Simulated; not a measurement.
# C (Diamond) under biaxial strain, [111] free

How do the gap, the valleys and the masses of C (Diamond) change in a film strained to its substrate, grown along [111]? The cell was relaxed beforehand at this level; its volume lies 0.5 % under that of the starting entry.

Main program and level: unnamed code; DFT r2SCAN, scalar-relativistic, plane waves, PAW; PAW set soft_1.

### Step 1. The starting structure

It takes space group Fd-3m (No. 227, cubic). Conventional cell: a = 3.560 Å, b = 3.560 Å, c = 3.560 Å, α = 90.00°, β = 90.00°, γ = 90.00°. Nearest to C lie 4 C at 1.54 Å.

Structure file:

```cif
data_structure
_symmetry_space_group_name_H-M 'P 1'
_symmetry_Int_Tables_number 1
_cell_length_a 2.5175
_cell_length_b 2.5175
_cell_length_c 2.5175
_cell_angle_alpha 60.000
_cell_angle_beta 60.000
_cell_angle_gamma 60.000
_cell_volume 11.28
loop_
_atom_site_label
_atom_site_type_symbol
_atom_site_fract_x
_atom_site_fract_y
_atom_site_fract_z
_atom_site_occupancy
C1 C 0.50000 0.50000 0.50000 1
C2 C 0.75000 0.75000 0.75000 1
```

### Step 2. Tighter thresholds

The runs that follow take small differences, which need a base closer to rest than an ordinary relaxation gives.

The input, input.yaml:

```yaml
crystal:
  lattice:
    - [0.0, 1.7801444818, 1.7801444818]
    - [1.7801444818, 0.0, 1.7801444818]
    - [1.7801444818, 1.7801444818, 0.0]
  atoms:
    - { symbol: C, position: [0.5, 0.5, 0.5] }
    - { symbol: C, position: [0.75, 0.75, 0.75] }
kpoints:
  mp_grid: { grid: [8, 8, 8] }
hamiltonian:
  xc: r2scan
  pseudopotentials: { kind: paw, paw: { folder: soft_1 } }
scf:
  occupations: { method: fixed }
output:
  forces: true
  stress: true
  eigenvalues: true
relax:
  adjacent_minimum: "off"
  f_tol: 0.001
  max_steps: 60
  cell: { stress_tol: 0.01 }
```

Run with:

```bash
dft run input.yaml --threads 4 --pin off --max-ram 9216MiB --backend cpu --events-out ev --progress --plain --runs-dir out
```

Numbers of over 12 decimals in the logs are rounded to 6 here.

Log:

```text
Engine: dft, x86_64-unknown-linux-gnu
Pseudopotentials: kind: paw
Pseudopotential: C, paw, valence charge 4, recommended cutoff 500 eV (meta_gga), soft_1/C.paw
Functional definition: r2SCAN
  parameter k0 = 0.174
  parameter k1 = 0.065
  parameter a1 = 4.9479
  exchange = r2scan_x(k0 = k0, k1 = k1, a1 = a1)
  correlation = r2scan_c
Crystal: 2 atoms, lattice volume = 11.282 Å³
[...]
--- Relaxed structure (1 steps of the walk, 1 accepted, 1 SCFs on fresh bases) ---
  F+E_penalty+E_count = -503.10610069 eV   max|allowed force component| = 3.701e-17 eV/Å   (the final SCF, on the basis selected at the relaxed cell)
  cell:  # Å, volume = 11.2823 Å³
    - [0.0, 1.7801444818, 1.7801444818]
    - [1.7801444818, 0.0, 1.7801444818]
    - [1.7801444818, 1.7801444818, 0.0]
  atoms:
    - { symbol: C, position: [0.5, 0.5, 0.5] }
    - { symbol: C, position: [0.75, 0.75, 0.75] }
[key lines of the parts left out:]
SCF converged after 4 iterations
Free energy (F): -503.106101 eV
Fermi energy:    13.418162 eV
P = ⅓ Tr σ = 0.0031 GPa (0.031 kbar)
```

Wall time 1.2 s (4 threads of Intel Xeon at 2.70GHz, shared host); peak memory 0.32 GiB; 2.6 s of CPU time.

Little changed from the start: no atom moved by 0.005 Å and no cell edge by 0.1 %.

A gap read on the k-mesh alone can miss the band edges.

Numbers from this step:

* free energy: -503.1061 eV
* pressure: 0.003071 GPa
* energy per atom: -251.5531 eV
* volume per atom: 5.641 Å³/atom
* VBM k: 0, 0, 0
* CBM k: 0, 0.375, 0.375
* gap on the ground-state mesh: 4.365 eV
* direct gap on the ground-state mesh: 5.893 eV

### Step 3. Cell, strain +0 %

A self-consistent run at this geometry gives its density, potential and energy.

The unstrained member of the series.

input.yaml, the sections that differ from step 2:

```yaml
scf:
  occupations: { method: gaussian, width: 0.02 }
# crystal, kpoints, hamiltonian, output: as in step 2
# relax: removed
```

Log:

```text
[...]
Crystal: 2 atoms, lattice volume = 11.282 Å³
Basis set: ecut = 500 eV, 283 PW (Γ), exchange–correlation on 80×80×80 points (64 copies of the dense FFT grid, shifted against one another)
Bands: 8, of which v1, the nominal top of the filled ones, is band 4 counted from 1 (3 counted from 0)
Symmetry: 48 space group operations
[...]
k-points: 29 of 512
[...]
Free energy (F): -503.106101 eV
[...]
Internal energy: -503.106101 eV  (E = F + TS)
E sigma→0 (E₀):  -503.106101 eV
Fermi energy:    15.600762 eV
[...]
--- Stress (GPa, compression-positive) ---
        0.003094       0.000000       0.000000
        0.000000       0.003094      -0.000000
       -0.000000       0.000000       0.003094
  P = ⅓ Tr σ = 0.0031 GPa (0.031 kbar)
--- Band table (eV; the first three rows and the last of 29) ---
[...]
[key lines of the parts left out:]
SCF converged after 6 iterations
```

Run time: 1.1 s. Hardware: 4 threads; peak memory 0.31 GiB.

The pressure is 0.00 GPa.

The run ends at a pressure of 0.00 GPa.

### Step 4. Band edges, strain +0 %

The curvature is taken from levels at small steps around each extremum, in 13 directions and at two step lengths.

input.yaml, the sections that differ from step 3:

```yaml
scf:
  occupations: { method: gaussian, width: 0.01 }
  n_extra_bands: 8
output:
  eigenvalues: true
  eigenstates:
    kpoints:
      - [0.0, 0.361855118, 0.361855118]
      - [0.0, 0.364121669, 0.364121669]
      - [0.00226655, 0.361855118, 0.364121669]
      - [0.00226655, 0.364121669, 0.361855118]
      - [0.001602693, 0.363457812, 0.365060505]
      - [-0.001602693, 0.363457812, 0.361855118]
      - [0.001602693, 0.365060505, 0.363457812]
      - [-0.001602693, 0.361855118, 0.363457812]
      [... 98 more points cut here ...]
checkpoint:
  read: start.run
  write: ck
  compress: false
  write_wavefunctions: false
  write_every: 100000
# crystal, kpoints, hamiltonian: as in step 3
```

Log:

```text
[...]
Crystal: 2 atoms, lattice volume = 11.282 Å³
Basis set: ecut = 500 eV, 283 PW (Γ), exchange–correlation on 80×80×80 points (64 copies of the dense FFT grid, shifted against one another)
Bands: 12, of which v1, the nominal top of the filled ones, is band 4 counted from 1 (3 counted from 0)
Symmetry: 48 space group operations
[...]
k-points: 29 of 512
[...]
Fermi energy:    15.600783 eV
[...]
--- Band table (eV; the first three rows and the last of 29) ---
  k-point 0: bands = [-9.3372, 13.4182, 13.4182, 13.4182, 19.3114, 19.3114, 19.3114, 27.2753, ... 4 higher]
  k-point 1: bands = [-8.8844, 10.8322, 12.7210, 12.7210, 20.2291, 20.2291, 20.6755, 27.7325, ... 4 higher]
  k-point 2: bands = [-7.5407, 6.3991, 11.5549, 11.5549, 21.6578, 21.6578, 21.9517, 28.8934, ... 4 higher]
  k-point 28: bands = [0.5861, 0.5861, 4.6698, 4.6698, 24.7117, 24.7117, 26.3916, 26.3916, ... 4 higher]
[key lines of the parts left out:]
SCF converged after 2 iterations
Free energy (F): -503.106101 eV
```

The job ended after 2.8 s (4 threads; peak memory 0.28 GiB; 2.3 s of CPU time).

Principal masses from central differences at 0.008 and 0.03 1/Å; none where several bands meet, where no mass tensor could be fitted or where the gap at the point is too small for a parabola. Band extrema:

```
      band  point  k1      k2      k3  valleys in the zone  degeneracy  E - E_VBM (eV)  direct gap there (eV)  m1 (m_e)  m2 (m_e)  m3 (m_e)  DOS mass of one valley (m_e)  conductivity mass (m_e)  non-parabolicity (1/eV)
conduction    Γ-X   0  0.3619  0.3619                    6           1            4.36                  10.32     0.275     0.275      1.56                         0.491                    0.379                        -
   valence      Γ   0       0       0                    1           3               0                  5.893         -         -         -                             -                        -                        -
```

The gap is 4.360 eV.

### Step 5. Cell, strain -0.5 %

The strain in the plane is imposed. The free axis is adjusted in a few runs until its stress vanishes, with the ions relaxed where symmetry leaves them free; the last run is shown.

input.yaml, the sections that differ from step 4:

```yaml
crystal:
  lattice:
    - [0.0065282658, 1.7777720252, 1.7777720252]
    - [1.7777720252, 0.0065282658, 1.7777720252]
    - [1.7777720252, 1.7777720252, 0.0065282658]
  atoms:
    - { symbol: C, position: [0.5, 0.5, 0.5] }
    - { symbol: C, position: [0.75, 0.75, 0.75] }
scf:
  occupations: { method: gaussian, width: 0.02 }
output:
  forces: true
  stress: true
  eigenvalues: true
relax:
  adjacent_minimum: "off"
  f_tol: 0.001
  max_steps: 60
# kpoints, hamiltonian: as in step 4
# checkpoint: removed
```

Log:

```text
[...]
-2.195049      -2.195049       4.379865
  P = ⅓ Tr σ = 4.3799 GPa (43.799 kbar)
--- Band table (eV; the first three rows and the last of 65) ---
[...]
--- Relaxed structure (3 steps of the walk, 3 accepted, 0 SCFs on fresh bases) ---
  F+E_penalty+E_count = -503.10380950 eV   max|allowed force component| = 3.237e-7 eV/Å
  atoms:
    - { symbol: C, position: [0.500031, 0.500031, 0.500031] }
    - { symbol: C, position: [0.749969, 0.749969, 0.749969] }
[key lines of the parts left out:]
SCF converged after 2 iterations
Free energy (F): -503.103810 eV
Fermi energy:    15.787290 eV
```

Run time: 2.3 s. Hardware: 4 threads; peak memory 0.33 GiB; 6.5 s of CPU time.

Hardly anything moved in the relaxation; the energy changed by under 0.2 meV an atom.

With a free strain of +0.05 %, built into this cell, the stress on the free axis is gone.

### Step 6. Band edges, strain -0.5 %

The input, input.yaml:

```yaml
crystal:
  lattice:
    - [0.0065282658, 1.7777720252, 1.7777720252]
    - [1.7777720252, 0.0065282658, 1.7777720252]
    - [1.7777720252, 1.7777720252, 0.0065282658]
  atoms:
    - { symbol: C, position: [0.5000311541, 0.5000311541, 0.5000311541] }
    - { symbol: C, position: [0.7499688459, 0.7499688459, 0.7499688459] }
kpoints:
  mp_grid: { grid: [8, 8, 8] }
hamiltonian:
  xc: r2scan
  pseudopotentials: { kind: paw, paw: { folder: soft_1 } }
scf:
  occupations: { method: gaussian, width: 0.01 }
  n_extra_bands: 8
output:
  eigenvalues: true
  eigenstates:
    kpoints:
      - [-0.000837336, 0.361774226, 0.361774226]
      - [-0.000829024, 0.364037756, 0.364037756]
      - [0.001426194, 0.361782538, 0.364037756]
      - [0.001426194, 0.364037756, 0.361782538]
      - [0.000769099, 0.363380661, 0.364975341]
      - [-0.002432016, 0.363368906, 0.361774226]
      - [0.000769099, 0.364975341, 0.363380661]
      - [-0.002432016, 0.361774226, 0.363368906]
      [... 98 more points cut here ...]
checkpoint:
  read: start.run
  write: ck
  compress: false
  write_wavefunctions: false
  write_every: 100000
```

Log:

```text
[...]
Crystal: 2 atoms, lattice volume = 11.175 Å³
Basis set: ecut = 500 eV, 283 PW (Γ), exchange–correlation on 80×80×80 points (64 copies of the dense FFT grid, shifted against one another)
Bands: 12, of which v1, the nominal top of the filled ones, is band 4 counted from 1 (3 counted from 0)
Symmetry: 12 space group operations
[...]
k-points: 65 of 512
[...]
Fermi energy:    15.787328 eV
[...]
--- Band table (eV; the first three rows and the last of 65) ---
  k-point 0: bands = [-9.2957, 13.5832, 13.5966, 13.5966, 19.4006, 19.5675, 19.5675, 27.6802, ... 4 higher]
  k-point 1: bands = [-8.8387, 11.0053, 12.8747, 12.8870, 20.3519, 20.4967, 20.9098, 28.1252, ... 4 higher]
  k-point 2: bands = [-7.4823, 6.5466, 11.6964, 11.7003, 21.7989, 21.9336, 22.2018, 29.2399, ... 4 higher]
  k-point 64: bands = [-3.3422, -0.6071, 10.6324, 10.6324, 22.6076, 22.6076, 23.0395, 30.4475, ... 4 higher]
[key lines of the parts left out:]
SCF converged after 2 iterations
Free energy (F): -503.103810 eV
```

The job ended after 1.2 s (4 threads; peak memory 0.29 GiB).

Principal masses from central differences at 0.008 and 0.03 1/Å; none where several bands meet, where no mass tensor could be fitted or where the gap at the point is too small for a parabola. Band extrema:

```
      band  point        k1      k2      k3  valleys in the zone  degeneracy  E - E_VBM (eV)  direct gap there (eV)  m1 (m_e)  m2 (m_e)  m3 (m_e)  DOS mass of one valley (m_e)  conductivity mass (m_e)  non-parabolicity (1/eV)
conduction    Γ-X  -8.00e-4  0.3618  0.3618                    6           1           4.377                  10.36     0.267     0.284      1.57                         0.492                    0.379                        -
   valence      Γ         0       0       0                    1           2               0                  5.804         -         -         -                             -                        -                        -
```

The gap is 4.377 eV, +17 meV against the first member of the series.

### Step 7. Cell, strain +0.5 %

input.yaml, the sections that differ from step 6:

```yaml
crystal:
  lattice:
    - [-0.0065030203, 1.7825421839, 1.7825421839]
    - [1.7825421839, -0.0065030203, 1.7825421839]
    - [1.7825421839, 1.7825421839, -0.0065030203]
  atoms:
    - { symbol: C, position: [0.5, 0.5, 0.5] }
    - { symbol: C, position: [0.75, 0.75, 0.75] }
scf:
  occupations: { method: gaussian, width: 0.02 }
output:
  forces: true
  stress: true
  eigenvalues: true
relax:
  adjacent_minimum: "off"
  f_tol: 0.001
  max_steps: 60
# kpoints, hamiltonian: as in step 6
# checkpoint: removed
```

Log:

```text
[...]
Crystal: 2 atoms, lattice volume = 11.390 Å³
Basis set: ecut = 500 eV, 283 PW (Γ), exchange–correlation on 80×80×80 points (64 copies of the dense FFT grid, shifted against one another)
Bands: 8, of which v1, the nominal top of the filled ones, is band 4 counted from 1 (3 counted from 0)
Symmetry: 12 space group operations
[...]
2.090589       2.090589      -4.178995
  P = ⅓ Tr σ = -4.1790 GPa (-41.790 kbar)
--- Band table (eV; the first three rows and the last of 65) ---
[...]
--- Relaxed structure (3 steps of the walk, 3 accepted, 0 SCFs on fresh bases) ---
  F+E_penalty+E_count = -503.10386914 eV   max|allowed force component| = 2.723e-6 eV/Å
  atoms:
    - { symbol: C, position: [0.499975, 0.499975, 0.499975] }
    - { symbol: C, position: [0.750025, 0.750025, 0.750025] }
[key lines of the parts left out:]
SCF converged after 2 iterations
Free energy (F): -503.103869 eV
Fermi energy:    15.419151 eV
```

The job ended after 2.4 s (4 threads; peak memory 0.33 GiB).

No atom moved by 0.005 Å in the relaxation.

With a free strain of -0.05 %, built into this cell, the stress on the free axis is gone.

### Step 8. Band edges, strain +0.5 %

The input, input.yaml:

```yaml
crystal:
  lattice:
    - [-0.0065030203, 1.7825421839, 1.7825421839]
    - [1.7825421839, -0.0065030203, 1.7825421839]
    - [1.7825421839, 1.7825421839, -0.0065030203]
  atoms:
    - { symbol: C, position: [0.4999747959, 0.4999747959, 0.4999747959] }
    - { symbol: C, position: [0.7500252041, 0.7500252041, 0.7500252041] }
kpoints:
  mp_grid: { grid: [8, 8, 8] }
hamiltonian:
  xc: r2scan
  pseudopotentials: { kind: paw, paw: { folder: soft_1 } }
scf:
  occupations: { method: gaussian, width: 0.01 }
  n_extra_bands: 8
output:
  eigenvalues: true
  eigenstates:
    kpoints:
      - [0.000797505, 0.362025312, 0.362025312]
      - [0.000789225, 0.364294915, 0.364294915]
      - [0.003067108, 0.362017032, 0.364294915]
      - [0.003067108, 0.364294915, 0.362017032]
      - [0.002396502, 0.363624309, 0.365235015]
      - [-0.000813202, 0.363636018, 0.362025312]
      - [0.002396502, 0.365235015, 0.363624309]
      - [-0.000813202, 0.362025312, 0.363636018]
      [... 98 more points cut here ...]
checkpoint:
  read: start.run
  write: ck
  compress: false
  write_wavefunctions: false
  write_every: 100000
```

Log:

```text
[...]
Crystal: 2 atoms, lattice volume = 11.390 Å³
Basis set: ecut = 500 eV, 283 PW (Γ), exchange–correlation on 80×80×80 points (64 copies of the dense FFT grid, shifted against one another)
Bands: 12, of which v1, the nominal top of the filled ones, is band 4 counted from 1 (3 counted from 0)
Symmetry: 12 space group operations
[...]
k-points: 65 of 512
[...]
Fermi energy:    15.419214 eV
[...]
--- Band table (eV; the first three rows and the last of 65) ---
  k-point 0: bands = [-9.3784, 13.2432, 13.2432, 13.2509, 19.0582, 19.0582, 19.2183, 26.8803, ... 4 higher]
  k-point 1: bands = [-8.9297, 10.6615, 12.5582, 12.5658, 19.9646, 20.0912, 20.4566, 27.3483, ... 4 higher]
  k-point 2: bands = [-7.5988, 6.2535, 11.4124, 11.4127, 21.3845, 21.4874, 21.7327, 28.5510, ... 4 higher]
  k-point 64: bands = [-3.3754, -0.7468, 10.2328, 10.2328, 22.1106, 22.1106, 22.1605, 29.8809, ... 4 higher]
[key lines of the parts left out:]
SCF converged after 2 iterations
Free energy (F): -503.103869 eV
```

Run time: 1 s. Hardware: 4 threads; peak memory 0.29 GiB; 2.6 s of CPU time.

Principal masses from central differences at 0.008 and 0.03 1/Å; none where several bands meet, where no mass tensor could be fitted or where the gap at the point is too small for a parabola; none for the valence maximum, since another band lies close below it and the curvature changes within a few kT or between the two step lengths. Band extrema:

```
      band  point       k1     k2     k3  valleys in the zone  degeneracy  E - E_VBM (eV)  direct gap there (eV)  m1 (m_e)  m2 (m_e)  m3 (m_e)  DOS mass of one valley (m_e)  conductivity mass (m_e)  non-parabolicity (1/eV)
conduction    Γ-X  8.00e-4  0.362  0.362                    6           1           4.331                  10.21     0.267     0.284      1.56                         0.491                     0.38                        -
   valence      Γ        0      0      0                    1           1               0                  5.807         -         -         -                             -                        -                        -
```

The gap is 4.331 eV, -29 meV against the first member of the series.

### Step 9. Cell, strain -1 %

input.yaml, the sections that differ from step 8:

```yaml
crystal:
  lattice:
    - [0.0130434253, 1.7753864623, 1.7753864623]
    - [1.7753864623, 0.0130434253, 1.7753864623]
    - [1.7753864623, 1.7753864623, 0.0130434253]
  atoms:
    - { symbol: C, position: [0.5, 0.5, 0.5] }
    - { symbol: C, position: [0.75, 0.75, 0.75] }
scf:
  occupations: { method: gaussian, width: 0.02 }
output:
  forces: true
  stress: true
  eigenvalues: true
relax:
  adjacent_minimum: "off"
  f_tol: 0.001
  max_steps: 60
# kpoints, hamiltonian: as in step 8
# checkpoint: removed
```

Log:

```text
[...]
Crystal: 2 atoms, lattice volume = 11.069 Å³
Basis set: ecut = 500 eV, 283 PW (Γ), exchange–correlation on 80×80×80 points (64 copies of the dense FFT grid, shifted against one another)
Bands: 8, of which v1, the nominal top of the filled ones, is band 4 counted from 1 (3 counted from 0)
Symmetry: 12 space group operations
[...]
-4.485362      -4.485362       8.972444
  P = ⅓ Tr σ = 8.9724 GPa (89.724 kbar)
--- Band table (eV; the first three rows and the last of 65) ---
[...]
--- Relaxed structure (4 steps of the walk, 4 accepted, 0 SCFs on fresh bases) ---
  F+E_penalty+E_count = -503.09682290 eV   max|allowed force component| = 6.965e-7 eV/Å
  atoms:
    - { symbol: C, position: [0.500068, 0.500068, 0.500068] }
    - { symbol: C, position: [0.749932, 0.749932, 0.749932] }
[key lines of the parts left out:]
SCF converged after 2 iterations
Free energy (F): -503.096823 eV
Fermi energy:    15.975622 eV
```

Run time: 2.8 s. Hardware: 4 threads; peak memory 0.33 GiB; 7.8 s of CPU time.

No atom moved by 0.005 Å in the relaxation.

With a free strain of +0.10 %, built into this cell, the stress on the free axis is gone.

[end of part 1 of 3]

[Launcher and loader lines and one remark on files are left out of these logs.]

[Logs are printed without paths, hosts, clocks, repeated set-up lines and the standing remarks that a program may print on its own settings, such as how far it seeks lower states.]

[Hosts, paths, dates, database ids (printed as entryN), source tags and the programs' standing remarks are cut or masked in the printed files.]
